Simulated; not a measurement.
## Cost against accuracy in the optics of Te2Rh (model structure)

Aim: to see which settings the spectrum of Te2Rh (model structure) depends on, and what each costs. The cell was made here by substitution or stacking, whether or not such a phase is known.

Main program and level: unnamed code; DFT, PBE, plane-wave PAW, default files, scalar-relativistic, independent-particle optical response without local fields.

Most raw output is cut from this account.

## (1) Set-up

The cell holds 3 atoms: 2 Te and 1 Rh. Cell: a = 3.892 Å, b = 3.892 Å, c = 29.288 Å, α = 90.0°, β = 90.0°, γ = 120.0°. All Co replaced by Rh in a single layer of CoTe2. Vacuum lies along c. The height across the vacuum is the one that the program set for its solve, not the one typed.

## (2) Relaxation

The structure was built or cut out here, so it is relaxed before any spectrum is computed.

This step: DFT, PBE, plane-wave PAW, default files, scalar-relativistic, relaxation.

Input file input.yaml:

```yaml
crystal:
  lattice:
    - [3.89195363, 0.0, 0.0]
    - [-1.94597681, 3.37053071, 0.0]
    - [0.0, 0.0, 18.64931813]
  atoms:
    - { symbol: Te, position: [0.0, 0.0, 0.57357424] }
    - { symbol: Te, position: [0.66666667, 0.33333333, 0.42642576] }
    - { symbol: Rh, position: [0.33333333, 0.66666667, 0.5] }
  periodic: [true, true, false]
kpoints:
  mp_grid: { grid: [8, 8, 1] }
scf:
  occupations: { method: fermi_dirac, width: 0.05 }
hamiltonian:
  xc: pbe
  pseudopotentials: { kind: paw }
output:
  forces: true
  stress: true
relax:
  f_tol: 0.02
  max_steps: 50
  cell: {}
```

Launch:

```bash
$ dft run input.yaml --threads 4 --pin off --max-ram 8192MiB --backend cpu --events-out ev --progress --plain --runs-dir out
```

Elapsed: 9.9 s, on 4 threads of Intel Xeon Platinum 8488C (Sapphire Rapids), shared host; peak memory 0.79 GiB; 34 s of CPU time.

With the open boundary the program solves in a cell lengthened to 29.3 Å along the normal; volumes below are of that cell.

The steps of the relaxation:

| step | energy less that of the first step (eV) | largest force component (eV/Å) | volume (Å³) |
| --- | --- | --- | --- |
| 1 | 0.0000 | 0.5267 | 384.20 |
| 2 | 0.0041 | 0.6185 | 384.15 |
| 3 | -0.0493 | 0.0894 | 381.86 |
| 4 | -0.0557 | 0.3596 | 368.22 |
| 5 | -0.0710 | 0.0255 | 366.70 |
| 6 | -0.0712 | 0.0000 | 366.23 |
| 7 | -0.0713 | 0.0006 | 365.47 |
| 8* | -0.0702 | 0.0007 | 365.47 |

Relaxation steps marked * repeat the geometry before them on a plane-wave basis chosen anew for their cell, so energy and pressure can jump there. Relaxation step 2 was tried and not accepted.

The run keeps the 12 symmetry operations that it works with, so distortions that break them were not tested.

| cell as run | before | after | change |
| --- | --- | --- | --- |
| a (Å) | 3.892 | 3.796 | -2.5 % |
| b (Å) | 3.892 | 3.796 | -2.5 % |

The atoms that moved most (Å, along periodic axes as changes of fractional coordinates times the final cell, across vacuum about the mean position):

```csv
atom,dx,dy,dz,length
Te1,0.000,0.000,0.144,0.144
Te2,0.000,0.000,-0.144,0.144
```

Final coordinates:

```xyz
3
Lattice="3.7959 0.0000 0.0000 -1.8979 3.2873 0.0000 0.0000 0.0000 29.2884" Properties=species:S:1:pos:R:3
Te    0.0000    0.0000   10.8412
Te    1.8979    1.0958    7.8081
Rh    0.0000    2.1915    9.3247
```

The relaxation ends with a largest force component of 7.3e-4 eV/Å.

## (3) Spectrum

The spectrum is a sum over vertical transitions between filled and empty bands at the fixed density, so many empty bands are needed.

This step: DFT, PBE, plane-wave PAW, default files, scalar-relativistic, independent-particle optical response without local fields.

Input file input.yaml:

```yaml
crystal:
  lattice:
    - [3.7958624413, -2.8e-09, 0.0]
    - [-1.8979312182, 3.2873133048, 0.0]
    - [0.0, 0.0, 18.03]
  atoms:
    - { symbol: Te, position: [0.0, 0.0, 0.5841103743] }
    - { symbol: Te, position: [0.6666666667, 0.3333333333, 0.4158896257] }
    - { symbol: Rh, position: [0.3333333333, 0.6666666667, 0.5] }
kpoints:
  mp_grid: { grid: [11, 11, 1] }
scf:
  occupations: { method: fermi_dirac, width: 0.05 }
hamiltonian:
  xc: pbe
  pseudopotentials: { kind: paw }
output:
  optics:
    e_range: [0, 20]
    de: 0.05
    sigma: 0.15
    drude_damping: 0.1
    nscf_kmesh: { grid: [21, 21, 1] }
    bands: { spectra_wanted_up_to: 20 }
```

The job ended after 33 s (4 threads; peak memory 1.9 GiB; 2.1 min of CPU time).

This step gave:

| Property | Result |
| --- | --- |
| strongest absorbance peak | 1.942 eV |
| peak absorbance | 19.59 % |
| bands summed | 108 |
| spectra valid up to | 28.32 eV |
| program's estimate of the k-sum error in Im epsilon | 0.14 % |
| electrons in the f-sum | 32.72 |

The absorbance of the free sheet, E ∥ x or y has structure finer than the step of the table below, so its rows give means over 0.5 eV, whole bins alone (the curve runs from 0.3 to 20 eV). Peaks (eV: height): 0.40: 6.59, 1.95: 19.6, 2.60: 15.1, 4.10: 9.62, 5.35: 12.9, 9.30: 12.6.

Table of absorbance of the free sheet, E ∥ x or y by photon energy; means over each step:

photon energy (eV), absorbance of the free sheet, E ∥ x or y (%) and a bar from the least value:
```
      1.0        3.9 ###
      1.5        9.0 ##############
      2.0       16.8 ##############################
      2.5       13.8 ########################
      3.0       12.2 ####################
      3.5        9.7 ###############
      4.0        8.2 ############
      4.5        3.9 ###
      5.0        8.1 ############
      5.5       11.9 ####################
      6.0        9.7 ###############
      6.5        9.0 #############
      7.0        5.9 #######
      7.5        6.7 #########
      8.0        9.0 ##############
      8.5        9.2 ##############
      9.0       10.0 ################
      9.5       11.6 ###################
     10.0       10.5 #################
     10.5        9.9 ###############
     11.0        8.8 #############
     11.5        8.0 ###########
     12.0        7.4 ##########
     12.5        6.6 #########
     13.0        6.4 ########
     13.5        5.7 #######
     14.0        5.1 #####
     14.5        4.5 ####
     15.0        4.2 ###
     15.5        4.2 ###
     16.0        3.5 ##
     16.5        3.1 #
     17.0        2.9 #
     17.5        2.9 #
     18.0        3.0 #
     18.5        2.9 #
     19.0        2.9 #
     19.5        2.6
```

## (4) Open boundary along the normal

A sheet's results per area should not hang on the cell's height; this step tests that.

input.yaml, as its differences from that of step 3:

```diff
@@ -9,2 +9,3 @@
     - { symbol: Rh, position: [0.3333333333, 0.6666666667, 0.5] }
+  periodic: [true, true, false]
 kpoints:
```

Run time: 76 s. Hardware: 4 threads; peak memory 2.5 GiB.

This step gave:

- strongest absorbance peak: 1.941 eV
- bands summed: 145
- spectra valid up to: 29.43 eV
- program's estimate of the k-sum error in Im epsilon: 0.13 %
- electrons in the f-sum: 34.41

The absorbance of the free sheet has structure finer than the step of the table below, so its rows give means over 0.5 eV, whole bins alone (the curve runs from 0.3 to 20 eV). Peaks (eV: height): base run 0.40: 6.59, 1.95: 19.6, 2.60: 15.1, 4.10: 9.62, 5.35: 12.9, 9.30: 12.6; open boundary along the normal 0.40: 6.58, 1.95: 19.6, 2.60: 15.1, 4.10: 9.62, 5.35: 12.9, 9.30: 12.3.

The runs together. Table of absorbance of the free sheet by photon energy; means over each step:

```
photon energy (eV)  base run (%)  open boundary along the normal (%)
               1.0          3.88                                3.88
               1.5          9.01                                9.01
               2.0          16.8                                16.8
               2.5          13.8                                13.8
               3.0          12.2                                12.2
               3.5          9.73                                9.73
               4.0          8.23                                8.23
               4.5          3.94                                3.95
               5.0          8.09                                8.09
               5.5          11.9                                11.9
               6.0          9.73                                9.79
               6.5          8.96                                8.92
               7.0          5.94                                6.01
               7.5          6.69                                6.44
               8.0          9.01                                9.26
               8.5          9.23                                9.10
               9.0         10.00                                10.1
               9.5          11.6                                11.4
              10.0          10.5                                10.7
              10.5          9.87                                9.69
              11.0          8.80                                8.85
              11.5          8.03                                7.97
              12.0          7.40                                7.25
              12.5          6.63                                6.80
              13.0          6.38                                6.56
              13.5          5.70                                5.60
              14.0          5.11                                4.88
              14.5          4.53                                4.77
              15.0          4.16                                4.01
              15.5          4.23                                4.08
              16.0          3.46                                3.70
              16.5          3.12                                3.15
              17.0          2.92                                2.82
              17.5          2.88                                2.85
              18.0          3.00                                2.97
              18.5          2.88                                3.06
              19.0          2.91                                2.78
              19.5          2.59                                2.55
```

The strongest peak stays at 1.94 eV, at 2.3 times the base run's time.

## (5) Results

```yaml
strongest_absorbance_peak: 1.94 eV
peak_absorbance: 19.6 %
```

In words: In the base run the highest peak of the absorbance, the carriers’ rise at the lowest energies apart, is 19.6 % of normally incident light, at 1.94 eV (E ∥ x, up to 20 eV). The carriers' damping of 0.1 eV is typed, not computed; it shapes the response at the lowest energies. Spin-orbit coupling is left out although heavy atoms are present. In the base run the cell is 18.0 Å high, and the in-plane polarisability is (ε − 1) times that height over 4π; a run in another cell uses its own height. The Fermi-Dirac width of 0.05 eV acts as an electron temperature of 580 K in the carriers' term.

[Logs are printed without paths, hosts, clocks, repeated set-up lines and the standing remarks that a program may print on its own settings, such as how far it seeks lower states.]

[Hosts, paths, dates, database ids (printed as entryN), source tags and the programs' standing remarks are cut or masked in the printed files.]
